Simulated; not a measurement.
# The substitutional impurity Zn_Ga in GaN (F-43m) at charge −1, part 2 of 2

How does the lattice of GaN (F-43m) respond to Zn_Ga at charge −1, and which states lie at the filling edge? The model is a cell of 54 host atoms with 1 Ga taken out and 1 Zn put in.

Plane-wave PAW DFT, r2SCAN; relaxation and single points of a defect supercell at fixed charge in a uniform background.

So far: The starting structure; Relaxing the atoms, r2SCAN.

**3. Levels and charges at this geometry**

Level of this step: plane-wave PAW DFT, r2SCAN; single point of a charged defect supercell on the structure relaxed with r2SCAN; PAW set soft_1.

This run also reports how far each state near the gap is spread.

Contents of qm1.point/input.yaml:

```yaml
crystal:
  checkpoint: "../qm1.relax.run"
  host: checkpoint
total_charge: -1
basis:
  ecutwfc: 500
  xc_grid: 2
hamiltonian:
  xc: r2scan
  pseudopotentials: { kind: paw, paw: { folder: soft_1 } }
kpoints:
  mp_grid: { grid: [2, 2, 2], shift: [0.5, 0.5, 0.5] }
scf:
  occupations: { method: fixed }
  max_iter: 80
output:
  forces: true
  eigenvalues: true
  charged_corrections:
    epsilon: 6.0
    static_epsilon: 10.56
    defect_position: [0.333333, 0.666667, 0.666667]
  eigenstates: { localisation: true }
  populations: true
  band_densities: [{ bands: [v1, v1] }, { bands: [c1, c1] }]
  write_density: true
  write_potential: true
  volumetric_format: npy
checkpoint:
  read: "../qm1.relax.run"
  write: "../qm1.point.run"
  compress: false
  write_wavefunctions: false
  write_every: 100000
```

Command:

```
$ dft run input.yaml --threads 4 --pin off --max-ram 15073MiB --backend cpu --events-out ev --progress --plain --runs-dir out
```

Numbers of over 12 decimals in the logs are rounded to 6 here.

Output:

```text
[...]
crystal.checkpoint: the structure is that of <dir>, a `relax` run, at its step 4: its result, under r2scan at a charge of -1 e; 54 atoms read, 0 with a starting moment; crystal.structure_sha256 for this input is
[...]
Crystal: 54 atoms, lattice volume = 614.353 Å³
Basis set: ecut = 500 eV, 15593 PW (Γ), exchange–correlation on 144×144×144 points (8 copies of the dense FFT grid, shifted against one another)
Bands: 297, of which v1, the nominal top of the filled ones, is band 243 counted from 1 (242 counted from 0)
Symmetry: 1 space group operations
[...]
k-points: 4 of 8 (time reversal used)
[...]
SCF iter   1: F=—  HF=-112285.494978 eV  |F-HF|=—  |Δ(HF+E_count)|=         —  Δρ=2.06e-6  dr2=1.94e-8  dr2_τ=6.29e-10  ethr=1.26e-11  ⟨swp⟩=3.0  Hψ=2931  notcnv=0
[...]
SCF iter   2: F=-112285.494978 eV  HF=-112285.494978 eV  |F-HF|=6.26e-10  |Δ(HF+E_count)|=  2.47e-10  Δρ=1.22e-6  dr2=7.41e-9  dr2_τ=1.25e-10  ethr=3.99e-12  ⟨swp⟩=7.0  Hψ=6283  notcnv=0
SCF 1 converged in 2 iterations: F = -112285.494978 eV  dr2 = 7.41e-9
[...]
SCF converged after 2 iterations
Free energy (F): -112285.494978 eV
[...]
Internal energy: -112285.494978 eV  (E = F + TS)
E sigma→0 (E₀):  -112285.494978 eV
Fermi energy:    9.585583 eV
[...]
--- Forces (eV/Å), atoms counted from 1 ---
  atom   1  Ga    -0.00126329     0.00208579     0.00063231
  atom   2  N      0.00089863    -0.00077155     0.00216718
  [... 15 atoms left out ...]
  atom  18  N      0.01301782    -0.01214583    -0.00907504
  [... 10 atoms left out ...]
  atom  29  Ga    -0.00012580     0.00360740     0.00007925
  atom  30  N     -0.01242376     0.01447152    -0.01329100
  [... 2 atoms left out ...]
  atom  33  Ga     0.00048576     0.00223407     0.00824953
  atom  34  N     -0.01231710    -0.00817730     0.01526542
  atom  35  Zn    -0.00366244    -0.01073422    -0.00950228
  atom  36  N      0.01355214     0.02002312     0.01876052
  [... 10 atoms left out ...]
  atom  47  Ga     0.00213309     0.00196198    -0.00957241
  [... 3 atoms left out ...]
  atom  51  Ga     0.00033131    -0.00530204    -0.00232425
  [... 1 atom left out ...]
  atom  53  Ga     0.01069315    -0.00219514    -0.00605477
  [... 1 atom left out ...]
  max |Σ_I F_I| component: 8.73e-3 eV/Å
--- Charged-cell corrections in eV (Makov–Payne, q = -1.000 e, ε = 6.000 of the electrons, 10.560 with the ions) ---
[...]
E_corr1          = +0.407697  (monopole, q²α_M/2εL)
  F Makov-Payne    = n/a  (the rows are of the electrons' constant alone; dft place-levels tells what screens the charge)
[...]
--- Band table (eV) ---
[...]
[... further k-points left out ...]
--- Löwdin populations: 54 sites ---
  site symbol       q [e]
     0     Ga     12.1786
     1      N      5.8148
  [... 15 atoms left out ...]
    17      N      5.9748
  [... 10 atoms left out ...]
    28     Ga     12.1939
    29      N      5.9749
  [... 2 atoms left out ...]
    32     Ga     12.1939
    33      N      5.9749
    34     Zn     10.4875
    35      N      5.9749
  [... 10 atoms left out ...]
    46     Ga     12.1939
  [... 3 atoms left out ...]
    50     Ga     12.1940
  [... 1 atom left out ...]
    52     Ga     12.1940
  [... 1 atom left out ...]
  spilling = 0.001995 (of n_electrons = 486.000000)
--- Band densities, each state counted as filled ---
  window                                       electrons  max residual (eV)  cut levels
  bands: [v1, v1]                               2.000000             1.1e-9           1
  bands: [c1, c1]                               2.000000             1.8e-5           0
```

Elapsed: 58 s, on 4 threads of Arm Neoverse V1, shared host; peak memory 4.3 GiB; 3.8 min of CPU time.

States next to the filling edge at the first k-point, on the run's own zero (eigenstates.tsv). The participation number counts the atoms that a state is spread over, of 54; bands count from 0.

```
spin  band  energy (eV)  occupation  participation  largest share on  share
both   237        8.764        2.00           28.3               N36   0.07
both   238        9.025        2.00           27.9               N30   0.07
both   239        9.025        2.00           27.9               N18   0.08
both   240        9.095        2.00            7.5               N36   0.31
both   241        9.585        2.00           13.3               N34   0.16
both   242        9.586        2.00           13.2               N18   0.20
both   243       12.242        0.00           52.9                N2   0.02
both   244       13.999        0.00           52.8              Ga37   0.03
both   245       14.045        0.00           50.0              Ga11   0.03
both   246       14.046        0.00           50.0               Ga3   0.03
both   247       14.049        0.00           48.8              Ga19   0.03
```

Under r2SCAN at the first k-point of a 2×2×2 shifted mesh, the highest filled state is spread over 13 of 54 atoms, and the lowest empty one, 2.66 eV above it, is spread over 53 of 54 atoms.

Valence electrons by atom (Löwdin), nearest atoms first, with the excess over far atoms of the same element, which can also hold differences between inequivalent host sites (the log counts sites from 0):

```
atom  distance from the centre (Å)  electrons  excess
Zn35                          0.01     10.488       -
 N30                          2.00      5.975   0.156
 N34                          2.00      5.975   0.156
 N36                          2.01      5.975   0.156
 N18                          2.02      5.975   0.156
Ga47                          3.15     12.194   0.015
Ga51                          3.16     12.194   0.015
Ga53                          3.16     12.194   0.015
```

Smooth density of the highest filled band in the ac plane at fractional y = 0.667, through the centre, with atoms of Ga and Zn within 0.45 Å of it.

Ten steps, logarithmic in the rise over the least value, from '0' (0.00 Å⁻³) to '9' (0.45 Å⁻³), each cell a mean:
```
321000000210000000110000001
111000000010000000000000001
221100000122100000000000001
233221100123210000111100001
224443221013331000012221001
013554233101332100001222000
001454257500122111000122101
310133159962001102210001013
220011105974200000210000001
000000000343210000000000000
000000001223210000000000000
011000001345421000001000000
001000000245531000001100000
000010000023432100000110000
000010002101232112100011000
100000003310122213410000001
100000001210011101320000000
000000000000000000000000000
000000000111000000111100000
011000000122200000222100000
001100000012210000122211000
000110000001211000001222100
100000001000111001000122112
410000002200010002200011113
```
Columns run along a (9.5 Å), rows up along c (9.5 Å). Atoms in or near the plane, at fractional coordinates: Ga at (0.00, 0.00), Ga at (0.00, 0.33), Ga at (0.00, 0.67), Ga at (0.33, 0.00), Ga at (0.33, 0.33), Zn at (0.33, 0.67), Ga at (0.66, 0.00), Ga at (0.66, 0.33), Ga at (0.66, 0.67).

Smooth density of the lowest empty band in the ac plane at fractional y = 0.667, through the centre, with atoms of Ga and Zn within 0.45 Å of it.

Ten even steps from '0' (-1.41 × 1e-2 Å⁻³) to '9' (0.81 × 1e-2 Å⁻³), each cell a mean:
```
368877776467777787368877776
777877777777777778778877777
666777777666677777667777776
677667777667766777677767776
678866777668876777679976777
767876677667886777768986777
776776666666676676776776676
167666667866666773167666773
468777776766777776468877787
777877777666777777778887788
666777776666677777766778877
677767777666667777677767877
679976787678876787679976787
768986788767986788768986788
776776776776776776776776776
067666773167666673177666772
368877787467776776468877787
778887787777777777778888888
666778877666677777666778877
677767877677667777677667877
679976787679976787679976787
768986788768986788768986788
776776777776776776776776677
167666773167666772067666673
```
Columns run along a (9.5 Å), rows up along c (9.5 Å). Atoms in or near the plane, at fractional coordinates: Ga at (0.00, 0.00), Ga at (0.00, 0.33), Ga at (0.00, 0.67), Ga at (0.33, 0.00), Ga at (0.33, 0.33), Zn at (0.33, 0.67), Ga at (0.66, 0.00), Ga at (0.66, 0.33), Ga at (0.66, 0.67).

Valence density in the ac plane at fractional y = 0.667, through the centre, with atoms of Ga and Zn within 0.45 Å of it. It is the smooth field of the valence electrons, not physical close to the nuclei.

Ten steps, logarithmic in the rise over the least value, from '0' (0 e/Å³) to '9' (36 e/Å³), each cell a mean:
```
973100026973100026873100026
342100001342100001332100001
111100000111100000111100000
122100000112110000112110000
122211000112221000122221000
122221122112221122112221122
521211246521121257521221247
962111159962111159962111159
873100026873100026873100026
332100001332100001332100001
111100000111100000111100000
112110000111100000112110000
122221000112211000122221000
112221122112221122112221122
521221247522222257521221246
962111159962111159962111159
873100026873100026873100026
332100001332100001332100001
111100000111100000111100000
122110000122110000122110000
122221000122221000122221000
112221122112221122112221122
521221246521221246521221246
962111159962111159962111159
```
Columns run along a (9.5 Å), rows up along c (9.5 Å). Atoms in or near the plane, at fractional coordinates: Ga at (0.00, 0.00), Ga at (0.00, 0.33), Ga at (0.00, 0.67), Ga at (0.33, 0.00), Ga at (0.33, 0.33), Zn at (0.33, 0.67), Ga at (0.66, 0.00), Ga at (0.66, 0.33), Ga at (0.66, 0.67).

From the caveats of place-levels on the r2SCAN run of this state at a 2×2×2 shifted mesh, each cut to its opening words:

- charge −1: it parts from the run at its places by a charge that spreads by about 1.9 Å along one vector (1.3 Å or more is wide), by its potential at epsilon 6, taken for [...]
- charge −1: its alignment with the host at atomic sites is doubtful: the mean over the far sites moves by +0.1319 eV from their farther parts to their nearer, more than [...]

**4. Results**

```json
{"charge": "−1", "total moment": "none, the run has no spin polarisation", "energy gained in the first finished relaxation of this state as set up": "1.50 eV, from the randomly displaced start", "largest displacement from the ideal sites": "0.06 Å", "neighbours of Zn35": "N 2.01, N 2.01, N 2.01, N 2.01, Ga 3.17, Ga 3.17, Ga 3.17, Ga 3.17, Ga 3.17, Ga 3.17, Ga 3.17, Ga 3.17, Ga 3.17, Ga 3.17 Å", "move of Zn35 off its site": "0.00 Å", "highest filled state at the first k-point": "spread over 13 of 54 atoms", "lowest empty state at the first k-point": "2.66 eV above it, spread over 53 of 54 atoms"}
```

What this shows: At charge −1 the cell relaxes by 1.50 eV from its start (a figure that depends in part on that start) in its first finished relaxation; after the last one (r2SCAN) atoms stand up to 0.06 Å from the ideal sites; at the first k-point the highest filled state is spread over 13 of 54 atoms and the lowest empty one lies 2.66 eV above it. place-levels (r2SCAN) holds charge −1 at 0 μB, and puts (0/−1) at 0.28 eV above the valence top, with a gap of 2.17 eV. The energy fell by 1.505 eV from the randomly displaced start; against the sites as typed, N36 ends farthest off, by 0.06 Å, once the mean shift is taken out. Against a neutral run at the same places, place-levels reads the difference in charge as wide (1.94 Å where it is widest against the cell, wide from 1.35 Å); the carrier so read can be that of either run. What this leaves open: r2SCAN makes the gap too small and tends to spread out bound carriers.

[Logs are printed without paths, hosts, clocks, repeated set-up lines and the standing remarks that a program may print on its own settings, such as how far it seeks lower states.]

[Hosts, paths, dates, database ids (printed as entryN), source tags and the programs' standing remarks are cut or masked in the printed files.]

[A defect's name tells the site on which it was built; relaxed atoms can leave that site.]

[For some hosts the program warned that the k-mesh of the response run may be too coarse for force constants and the static dielectric constant; such warnings are not shown here.]
